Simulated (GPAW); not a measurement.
# Li K ELNES/XANES of Li2O (Fm-3m) from DFT, part 2 of 3

Aim: the dependence of the Li K near-edge features of Li2O (Fm-3m) on volume.

GPAW 26.7.0; X-ray absorption from dipole matrix elements to empty bands, plane-wave PAW PBE.

So far. Step 2 (The field without a hole): The mesh shows a gap of 5.07 eV, so the hole is first treated in a charged cell, without the excited electron.

## 4. Spectrum with FCH, Li atom 2

The holes are 5.6 Å apart. In GPAW the data set carries the hole's charge, so charge=0 means a charged cell and charge=-1 a neutral one. The excited electron is left out and a uniform background balances the charge. After the field has converged, empty bands are computed with the density fixed and the dipole matrix elements are summed.

The absorber has 4 O at 2.00 Å (tetrahedral, site symmetry -43m).

File xas.py:

```python
import numpy as np
from ase import Atoms
from ase.parallel import parprint, paropen
from gpaw import GPAW, PW, FermiDirac, Mixer, MixerDif, setup_paths
from gpaw.test import gen
setup_paths.insert(0, '.')
gen('Li', name='fch1s', xcname='PBE', corehole=(1, 0, 1), write_xml=True)
from gpaw.mpi import world
world.barrier()

atoms = Atoms('O6Li12',
    cell=[[-2.305, -2.305, -4.61],
     [-2.305, -2.305, 4.61],
     [-2.305, 4.61, 2.305]],
    scaled_positions=[[0, 0, 0],
     [0.66666667, 0, 0.33333333],
     [0.5, 0.5, 0],
     [0.33333333, 0, 0.66666667],
     [0.16666667, 0.5, 0.33333333],
     [0.83333333, 0.5, 0.66666667],
     [0.875, 0.625, 0],
     [0.54166667, 0.625, 0.33333333],
     [0.375, 0.125, 0],
     [0.20833333, 0.625, 0.66666667],
     [0.04166667, 0.125, 0.33333333],
     [0.70833333, 0.125, 0.66666667],
     [0.625, 0.875, 0],
     [0.29166667, 0.875, 0.33333333],
     [0.125, 0.375, 0],
     [0.95833333, 0.875, 0.66666667],
     [0.79166667, 0.375, 0.33333333],
     [0.45833333, 0.375, 0.66666667]],
    pbc=True)
atoms.calc = calc = GPAW(legacy_gpaw=True, mode=PW(500), xc='PBE', setups={6: 'fch1s'},
    kpts={'size': (3, 3, 3), 'gamma': True}, occupations=FermiDirac(0.02),
    charge=0, mixer=Mixer(0.1, 5, 50), maxiter=150,
    convergence={'density': 0.0001}, txt='scf.txt')
energy = atoms.get_potential_energy() + calc.get_reference_energy()
ef = calc.get_fermi_level()
out = dict(energy=energy, fermi=ef, forces=atoms.get_forces().tolist())
parprint(f'all-electron energy {energy:.4f} eV, Fermi level {ef:.4f} eV')
ev = np.array([[calc.get_eigenvalues(k, s) for k in range(len(calc.get_ibz_k_points()))] for s in range(calc.get_number_of_spins())])
out['homo'], out['lumo'], out['counts'] = ev[ev < ef].max(), ev[ev > ef].min(), sorted(set((ev < ef).sum((0, 2)).tolist()))
out['filled'] = (ev[:, 0] < ef).sum(1).tolist()

from ase.units import Ha
from gpaw.xas import dipole_matrix_elements
nb = int(calc.get_number_of_electrons() / 2) + 90
top, nb = nb, nb + 8 + nb // 12
nscf = calc.fixed_density(kpts={'size': (4, 4, 4), 'gamma': True}, nbands=nb,
    convergence={'bands': top, 'eigenstates': 1e-5}, maxiter=60, txt='nscf.txt')
cell = atoms.cell.array
ops = [cell.T @ U.T @ np.linalg.inv(cell.T) for U in nscf.wfs.kd.symmetry.op_scc]
filled = [24]  # bands filled in the ground state, by spin
E = np.arange(-6, 34, 0.1)
fwhm = np.interp(E, [4, 25], [0.9, 3.5])
Y, X, zero, highest = 0, 0, 1e9, 1e9
for spin in range(nscf.get_number_of_spins()):
    wfs = nscf.wfs
    A = dipole_matrix_elements(wfs.setups[6])
    eps = np.zeros((wfs.kd.nibzkpts, nb))
    d = np.zeros((3, A.shape[1], wfs.kd.nibzkpts, nb), complex)
    for kpt in wfs.kpt_u:
        if kpt.s == spin and 6 in kpt.P_ani:
            eps[kpt.k] = kpt.eps_n * Ha
            d[:, :, kpt.k] = (kpt.weight * wfs.nspins / 2) ** 0.5 * np.inner(A, kpt.P_ani[6])
    world.sum(eps)
    world.sum(d)
    T = np.einsum('amkn,bmkn->abkn', d, d.conj()).real
    T = sum(np.einsum('ai,ijkn,bj->abkn', R, T, R) for R in ops) / len(ops)
    empty = np.ones_like(eps, bool) & (np.arange(nb) >= filled[spin])
    zero, highest = min(zero, eps[empty].min()), min(highest, eps[:, top - 1].min())
    lines = [(eps, T, empty)] if spin == 0 else lines + [(eps, T, empty)]
for eps, T, empty in lines:
    f = np.einsum('aakn->akn', T).reshape(3, -1)
    x = eps.ravel() - zero
    w = np.interp(x, E, fwhm) / 2.35482
    g = np.exp(-0.5 * ((E[:, None] - x) / w) ** 2) / (w * (2 * np.pi) ** 0.5)
    Y = Y + (f * empty.ravel()) @ g.T
    X = X + (f * ~empty.ravel()) @ g.T
out.update(E=E.round(2).tolist(), xas=Y.tolist(), xes=X.tolist(), zero=zero, valid=highest - zero, nk=len(eps), nb=nb)
for i in range(0, len(E), 10):
    parprint(f'{E[i]:7.2f}', *(f'{v:10.3e}' for v in Y[:, i]))
import json
with paropen('out.json', 'w') as f:
    json.dump(out, f)
```

On the command line:

```bash
$ OMP_NUM_THREADS=1 mpirun -n 2 gpaw python xas.py
```

Numbers of over 12 decimals in the logs are rounded to 6 here.

The program printed:

```text
Input parameters:
  convergence: {density: 0.0001}
  kpts: {gamma: True,
         size: (3, 3, 3)}
  maxiter: 150
  mixer: {backend: pulay,
          beta: 0.1,
          method: separate,
          nmaxold: 5,
          weight: 50}
  mode: {ecut: 500.0,
         name: pw}
  occupations: {fixmagmom: False,
                name: fermi-dirac,
                width: 0.02}
  setups: {6: fch1s}
  xc: PBE

Initialize ...

[... PAW data sets ...]

Reference energy: -14610.160813  # eV

Spin-paired calculation

[... convergence settings ...]
Symmetries present (total): 2
  [... symmetry matrices ...]

27 k-points: 3 x 3 x 3 Monkhorst-Pack grid
10 k-points in the irreducible part of the Brillouin zone
       k-points in crystal coordinates                weights
   0:     0.00000000    0.00000000    0.00000000          1/27
   1:     0.00000000    0.00000000    0.33333333          2/27
   2:     0.00000000    0.33333333    0.00000000          2/27
   3:     0.00000000    0.33333333    0.33333333          4/27
   4:     0.33333333   -0.33333333    0.00000000          4/27
   5:     0.33333333   -0.33333333    0.33333333          2/27
   6:     0.33333333    0.00000000    0.00000000          4/27
   7:     0.33333333    0.00000000    0.33333333          2/27
   8:     0.33333333    0.33333333    0.00000000          4/27
   9:     0.33333333    0.33333333    0.33333333          2/27

Wave functions: Plane wave expansion
  Cutoff energy: 500.000 eV
  Number of coefficients (min, max): 3721, 3749
  Pulay-stress correction: 0.000000 eV/Ang^3 (de/decut=0.000000)
  Using FFTW library
  Wavefunction extrapolation:
    Improved wavefunction reuse through dual PAW basis

Occupation numbers: Fermi-Dirac:
  width: 0.0200  # eV

Eigensolver
   Davidson(niter=2)

Densities:
  Coarse grid: 30*30*30 grid
  Fine grid: 60*60*60 grid
  Total Charge: 1.000000

Density mixing:
  Method: separate
  Backend: pulay
  Linear mixing parameter: 0.1
  old densities: 5
  Width of damping distribution: 1.1
  Damping of long wavelength oscillations: 50

[... Hamiltonian set-up ...]
Number of atoms: 18
Number of atomic orbitals: 72
Number of bands in calculation: 33
Number of valence electrons: 48
Bands to converge: occupied

... initialized

Initializing position-dependent things.

Density initialized from atomic densities
Creating initial wave functions:
  33 bands from LCAO basis set

                Li

              Li
                LiO  Li
                   O
         Li O Li    Li O
             Li Li
              LiO   Li
                  O
             Li

Atomic positions and initial magnetic moments

Positions:
   0 O      0.000000    0.000000    0.000000    ( 0.0000,  0.0000,  0.0000)
   1 O     -2.305000   -0.000000   -2.305000    ( 0.0000,  0.0000,  0.0000)
   2 O     -2.305000   -2.305000    0.000000    ( 0.0000,  0.0000,  0.0000)
   3 O     -2.305000    2.305000    0.000000    ( 0.0000,  0.0000,  0.0000)
   4 O     -2.305000   -0.000000    2.305000    ( 0.0000,  0.0000,  0.0000)
   5 O     -4.610000    0.000000    0.000000    ( 0.0000,  0.0000,  0.0000)
   6 Li    -3.457500   -3.457500   -1.152500    ( 0.0000,  0.0000,  0.0000)
[...]
15 Li    -5.762500   -1.152500    1.152500    ( 0.0000,  0.0000,  0.0000)
  16 Li    -3.457500   -1.152500   -1.152500    ( 0.0000,  0.0000,  0.0000)
  17 Li    -3.457500    1.152500    1.152500    ( 0.0000,  0.0000,  0.0000)

Unit cell:
           periodic     x           y           z      points  spacing
  1. axis:    yes   -2.305000   -2.305000   -4.610000    30     0.1558
  2. axis:    yes   -2.305000   -2.305000    4.610000    30     0.1774
  3. axis:    yes   -2.305000    4.610000    2.305000    30     0.1630

  Lengths:   5.646074   5.646074   5.646074
  Angles:   80.405932 120.000000 109.471221

Effective grid spacing dv^(1/3) = 0.1759

iter:   1  -101.497731
iter:   2  -100.215049   -1.44  -0.85
iter:   3   -98.831099   -1.33  -0.93
iter:   4   -98.807854   -1.48  -1.12
iter:   5   -98.790977   -2.26  -1.60
iter:   6   -98.772988   -2.77  -2.02
iter:   7   -98.763162   -3.28  -2.29
iter:   8   -98.763752c  -4.24  -2.67
iter:   9   -98.763437c  -4.78  -3.06
iter:  10   -98.763407c  -5.64  -3.21
iter:  11   -98.763466c  -5.73  -3.30
iter:  12   -98.763440c  -6.19  -3.54
iter:  13   -98.763439c  -6.96  -3.72
iter:  14   -98.763441c  -6.74  -3.79
iter:  15   -98.763441c  -7.44c -4.13c

Converged after 15 iterations.

Dipole moment: (-0.530766, -0.530766, -0.920907) |e|*Ang

Energy contributions relative to reference atoms: (reference = -14610.160813)

Kinetic:        +69.995260
Potential:      -76.408900
External:        +0.000000
XC:             -92.598775
Entropy (-ST):   -0.000000
Local:           +0.248974
SIC:             +0.000000
--------------------------
Free energy:    -98.763441
Extrapolated:   -98.763441

Showing only first 2 kpts
 Kpt  Band  Eigenvalues  Occupancy
  0    22      1.81709    2.00000
  0    23      1.81863    2.00000
  0    24      6.40315    0.00000
  0    25      8.14054    0.00000

  1    22      1.43603    2.00000
  1    23      1.70412    2.00000
  1    24      6.57493    0.00000
[...]
Fermi level: 2.91906

Gap: 4.585 eV
Transition (v -> c):
  (s=0, k=0, n=23, [0.00, 0.00, 0.00]) -> (s=0, k=0, n=24, [0.00, 0.00, 0.00])
No difference between direct/indirect transitions

Forces in eV/Ang:
  0 O     1.27241    1.27241   -1.28450
  1 O    -0.02377   -0.00448    0.02214
  2 O    -1.25140   -1.25140   -1.28131
  3 O    -0.00448   -0.02377    0.02214
  4 O     1.39082   -1.34808    1.24656
  5 O    -1.34808    1.39082    1.24656
  6 Li   -0.07203   -0.07203    0.08225
[...]
15 Li   -0.03454   -0.67185    0.03193
 16 Li    0.17128    0.53321   -0.17122
 17 Li    0.53321    0.17128   -0.17122
Scalar-relativistic atomic PBE calculation for Li (Lithium, Z=3)
Core hole in 1s state (1s occupation: 1.0)
300 radial gridpoints.
|------------------------------------------------|
|------------------------------------------------|
[... the atom generator's iteration count ...]

Energy contributions:
-------------------------
Kinetic:       +4.912696
XC:            -0.957647
Potential:     -8.893459
-------------------------
Total:         -4.938410

state      eigenvalue         ekin         rmax
-----------------------------------------------
1s^1.0 :    -3.159779     4.281063        0.337
2s^1.0 :    -0.455748     0.631633        2.136
2p^0.0 :    -0.371637     0.561325        1.929
-----------------------------------------------
(units: Bohr and Hartree)

Generating PAW setup
Kinetic energy of the core from tauc = 4.281643
Cutoffs:
rc(s)=2.000
rc(p)=2.000
rc(d)=2.000
rc(vbar)=1.800
rc(comp)=2.000
rc(nct)=2.000

Kinetic energy of the core states: 4.281063
Charge: 1.0
Core electrons: 1.0
Valence electrons: 1.0
Pseudo-core charge: 0.037699
Shape function alpha=2.500
Pseudo-electron charge 1.065086
state    eigenvalue         norm
--------------------------------
2s(1) :    -0.455748     1.027388
*s    :     0.544252
2p(0) :    -0.371637     0.945749
*p    :     0.628363
*d    :     0.000000
--------------------------------

Diagonalizing with gridspacing h=0.050

state   all-electron     PAW
-------------------------------
2s:      -0.455748    -0.455768
2p:      -0.371637    -0.371747
*d:                   -0.094387
*f:                   -0.020949
-------------------------------
all-electron energy -14708.9243 eV, Fermi level 2.9191 eV
[...]
31.00  7.498e-04  7.498e-04  7.594e-04
  32.00  7.720e-04  7.720e-04  7.742e-04
  33.00  7.771e-04  7.771e-04  7.728e-04
```

Wall time 2 min (2 MPI ranks of Arm Neoverse V2, shared host); peak memory 0.43 GiB.

The Li K spectrum, Li atom 2, full core hole (charged cell) (energy from the lowest empty level; intensity scaled to a mean of 1 over the first 20 eV):

| E (eV) | intensity |
| --- | --- |
| -2.0 | 0.00 |
| -1.5 | 0.00 |
| -1.0 | 0.00 |
| -0.5 | 0.02 |
| 0.0 | 0.16 |
| 0.5 | 0.62 |
| 1.0 | 1.20 |
| 1.5 | 1.92 |
| 2.0 | 2.08 |
| 2.5 | 1.17 |
| 3.0 | 0.58 |
| 3.5 | 0.45 |
| 4.0 | 0.61 |
| 4.5 | 2.00 |
| 5.0 | 3.42 |
| 5.5 | 3.26 |
| 6.0 | 2.22 |
| 6.5 | 1.38 |
| 7.0 | 1.11 |
| 7.5 | 0.86 |
| 8.0 | 0.58 |
| 8.5 | 0.43 |
| 9.0 | 0.36 |
| 9.5 | 0.31 |
| 10.0 | 0.31 |
| 10.5 | 0.37 |
| 11.0 | 0.49 |
| 11.5 | 0.64 |
| 12.0 | 0.78 |
| 12.5 | 0.85 |
| 13.0 | 0.83 |
| 13.5 | 0.77 |
| 14.0 | 0.69 |
| 14.5 | 0.64 |
| 15.0 | 0.65 |
| 15.5 | 0.71 |
| 16.0 | 0.83 |
| 16.5 | 0.95 |
| 17.0 | 1.02 |
| 17.5 | 1.03 |
| 18.0 | 0.97 |
| 18.5 | 0.88 |
| 19.0 | 0.79 |
| 19.5 | 0.70 |
| 20.0 | 0.61 |
| 20.5 | 0.53 |
| 21.0 | 0.46 |
| 21.5 | 0.39 |
| 22.0 | 0.34 |
| 22.5 | 0.30 |
| 23.0 | 0.28 |
| 23.5 | 0.27 |
| 24.0 | 0.26 |
| 24.5 | 0.27 |
| 25.0 | 0.27 |
| 25.5 | 0.27 |
| 26.0 | 0.27 |
| 26.5 | 0.26 |
| 27.0 | 0.24 |
| 27.5 | 0.23 |
| 28.0 | 0.22 |
| 28.5 | 0.22 |
| 29.0 | 0.22 |
| 29.5 | 0.22 |
| 30.0 | 0.23 |

Main maxima below 24 eV (height): 1.8 eV (2.17), 5.2 eV (3.53), 12.6 eV (0.85) and 17.2 eV (1.03). A K edge sees empty p states on the absorber.

The hole costs E(hole) − E(ground) = 53.69 eV, and the lowest empty level of the hole cell on the spectrum's mesh lies at 6.21 eV, which puts the zero at 59.90 eV. One term is added: -3.34 eV, since the hole is spin-paired here and a spin-polarised one costs that much less in the free atom (computed apart). The photon energy is then 56.56 eV. The tabulated edge of the element is 54.7 eV. The functional and the charged cell's background leave an error of a few eV in such absolute values.

## 5. Reference energy of the supercell

The cell changes for the next run, so it gets a reference energy of its own.

The cell differs from the one that the last finished run ended in (a 5.646 → 5.589 Å, b 5.646 → 5.589 Å, c 5.646 → 5.589 Å).

File scf.py:

```python
import numpy as np
from ase import Atoms
from ase.parallel import parprint, paropen
from gpaw import GPAW, PW, FermiDirac, Mixer, MixerDif, setup_paths
from gpaw.test import gen
setup_paths.insert(0, '.')
gen('Li', name='nch1s', xcname='PBE', corehole=(1, 0, 0), write_xml=True)
from gpaw.mpi import world
world.barrier()

atoms = Atoms('O6Li12',
    cell=[[-2.28171558, -2.28171558, -4.56343116],
     [-2.28171558, -2.28171558, 4.56343116],
     [-2.28171558, 4.56343116, 2.28171558]],
    scaled_positions=[[0, 0, 0],
     [0.66666667, 0, 0.33333333],
     [0.5, 0.5, 0],
     [0.33333333, 0, 0.66666667],
     [0.16666667, 0.5, 0.33333333],
     [0.83333333, 0.5, 0.66666667],
     [0.875, 0.625, 0],
     [0.54166667, 0.625, 0.33333333],
     [0.375, 0.125, 0],
     [0.20833333, 0.625, 0.66666667],
     [0.04166667, 0.125, 0.33333333],
     [0.70833333, 0.125, 0.66666667],
     [0.625, 0.875, 0],
     [0.29166667, 0.875, 0.33333333],
     [0.125, 0.375, 0],
     [0.95833333, 0.875, 0.66666667],
     [0.79166667, 0.375, 0.33333333],
     [0.45833333, 0.375, 0.66666667]],
    pbc=True)
atoms.calc = calc = GPAW(legacy_gpaw=True, mode=PW(500), xc='PBE', setups={6: 'nch1s'},
    kpts={'size': (3, 3, 3), 'gamma': True}, occupations=FermiDirac(0.02),
    charge=0, mixer=Mixer(0.1, 5, 50), maxiter=150,
    convergence={'density': 0.0001}, txt='scf.txt')
energy = atoms.get_potential_energy() + calc.get_reference_energy()
ef = calc.get_fermi_level()
out = dict(energy=energy, fermi=ef, forces=atoms.get_forces().tolist())
parprint(f'all-electron energy {energy:.4f} eV, Fermi level {ef:.4f} eV')
ev = np.array([[calc.get_eigenvalues(k, s) for k in range(len(calc.get_ibz_k_points()))] for s in range(calc.get_number_of_spins())])
out['homo'], out['lumo'], out['counts'] = ev[ev < ef].max(), ev[ev > ef].min(), sorted(set((ev < ef).sum((0, 2)).tolist()))
out['filled'] = (ev[:, 0] < ef).sum(1).tolist()
import json
with paropen('out.json', 'w') as f:
    json.dump(out, f)
```

On the command line:

```bash
$ OMP_NUM_THREADS=1 mpirun -n 2 gpaw python scf.py
```

The program printed:

```text
Input parameters:
  convergence: {density: 0.0001}
  kpts: {gamma: True,
         size: (3, 3, 3)}
  maxiter: 150
  mixer: {backend: pulay,
          beta: 0.1,
          method: separate,
          nmaxold: 5,
          weight: 50}
  mode: {ecut: 500.0,
         name: pw}
  occupations: {fixmagmom: False,
                name: fermi-dirac,
                width: 0.02}
  setups: {6: nch1s}
  xc: PBE

Initialize ...

[...]
--------------------------------
2s(1) :    -0.105634     0.996748
*s    :     0.894366
2p(0) :    -0.040062     0.995801
*p    :     0.959938
*d    :     0.000000
--------------------------------

Diagonalizing with gridspacing h=0.050

state   all-electron     PAW
-------------------------------
2s:      -0.105634    -0.105613
2p:      -0.040062    -0.039956
*d:                    0.026585
*f:                    0.060870
-------------------------------
all-electron energy -14762.4853 eV, Fermi level 2.8748 eV
[key lines of the parts left out:]
Converged after 14 iterations.
Dipole moment: (0.001569, 0.001569, 0.001157) |e|*Ang
Free energy:    -83.917659
Fermi level: 2.87476
```

Wall time 17 s (2 MPI ranks); peak memory 0.27 GiB; 33 s of CPU time.

Reference energy: -14762.485 eV with the cores included.

## 6. Spectrum with FCH, Li atom 2

Shorter bonds are expected to push antibonding states and scattering resonances up, and longer ones down; the cell is scaled to test that.

Changed against the first core-hole run: volume scale from 1 to 0.97.

Edit xas.py of step 4 so:

```diff
@@ -11,5 +11,5 @@
 atoms = Atoms('O6Li12',
-    cell=[[-2.305, -2.305, -4.61],
-     [-2.305, -2.305, 4.61],
-     [-2.305, 4.61, 2.305]],
+    cell=[[-2.28171558, -2.28171558, -4.56343116],
+     [-2.28171558, -2.28171558, 4.56343116],
+     [-2.28171558, 4.56343116, 2.28171558]],
     scaled_positions=[[0, 0, 0],
@@ -47,3 +47,3 @@
 from gpaw.xas import dipole_matrix_elements
-nb = int(calc.get_number_of_electrons() / 2) + 90
+nb = int(calc.get_number_of_electrons() / 2) + 88
 top, nb = nb, nb + 8 + nb // 12
```

On the command line:

```bash
$ OMP_NUM_THREADS=1 mpirun -n 2 gpaw python xas.py
```

The program printed:

```text
Input parameters:
  convergence: {density: 0.0001}
  kpts: {gamma: True,
         size: (3, 3, 3)}
  maxiter: 150
  mixer: {backend: pulay,
          beta: 0.1,
          method: separate,
          nmaxold: 5,
          weight: 50}
  mode: {ecut: 500.0,
         name: pw}
  occupations: {fixmagmom: False,
                name: fermi-dirac,
                width: 0.02}
  setups: {6: fch1s}
  xc: PBE

Initialize ...

[...]
*p    :     0.628363
*d    :     0.000000
--------------------------------

Diagonalizing with gridspacing h=0.050

state   all-electron     PAW
-------------------------------
2s:      -0.455748    -0.455768
2p:      -0.371637    -0.371747
*d:                   -0.094387
*f:                   -0.020949
-------------------------------
all-electron energy -14709.0754 eV, Fermi level 3.1752 eV
[...]
32.00  7.342e-04  7.342e-04  7.404e-04
  33.00  7.448e-04  7.448e-04  7.451e-04
[key lines of the parts left out:]
Converged after 16 iterations.
Dipole moment: (-0.528147, -0.528147, -0.912399) |e|*Ang
Free energy:    -98.914603
Fermi level: 3.17516
```

Elapsed: 1.9 min, on 2 MPI ranks; peak memory 0.42 GiB; 3.8 min of CPU time.

| E (eV) | first run | this run |
| --- | --- | --- |
| -2.0 | 0.00 | 0.00 |
| -1.0 | 0.00 | 0.00 |
| 0.0 | 0.16 | 0.14 |
| 1.0 | 1.20 | 1.08 |
| 2.0 | 2.08 | 2.09 |
| 3.0 | 0.58 | 0.63 |
| 4.0 | 0.61 | 0.45 |
| 5.0 | 3.42 | 3.20 |
| 6.0 | 2.22 | 2.66 |
| 7.0 | 1.11 | 1.14 |
| 8.0 | 0.58 | 0.66 |
| 9.0 | 0.36 | 0.40 |
| 10.0 | 0.31 | 0.31 |
| 11.0 | 0.49 | 0.42 |
| 12.0 | 0.78 | 0.70 |
| 13.0 | 0.83 | 0.84 |
| 14.0 | 0.69 | 0.73 |
| 15.0 | 0.65 | 0.63 |
| 16.0 | 0.83 | 0.74 |
| 17.0 | 1.02 | 0.97 |
| 18.0 | 0.97 | 1.02 |
| 19.0 | 0.79 | 0.86 |
| 20.0 | 0.61 | 0.69 |
| 21.0 | 0.46 | 0.52 |
| 22.0 | 0.34 | 0.39 |
| 23.0 | 0.28 | 0.30 |
| 24.0 | 0.26 | 0.26 |
| 25.0 | 0.27 | 0.26 |
| 26.0 | 0.27 | 0.27 |
| 27.0 | 0.24 | 0.26 |
| 28.0 | 0.22 | 0.23 |
| 29.0 | 0.22 | 0.21 |
| 30.0 | 0.23 | 0.21 |

The scaled spectrum changes by 12 % r.m.s. A shift of +0.2 eV leaves 6 %. The highest intensity below 16 eV goes from 5.2 eV (3.53) to 5.4 eV (3.66).

The photon energy of the zero moves by -0.05 eV.

[end of part 2 of 3]

[Banner, clock and machine lines of the logs are left out without a mark of their own.]

[Logs are printed without paths, hosts, clocks, repeated set-up lines and the standing remarks that a program may print on its own settings, such as how far it seeks lower states.]

[Hosts, paths, dates, database ids (printed as entryN), source tags and the programs' standing remarks are cut or masked in the printed files.]

[Lists of maxima count a maximum above −3 eV only where it reaches 4 % of the highest in the window and stands out from its surroundings by 2 % of it (1.5 % where it reaches 55 %); shoulders and weaker maxima are passed over, and of the rest the first, up to two pre-edge ones and the few strongest are named.]
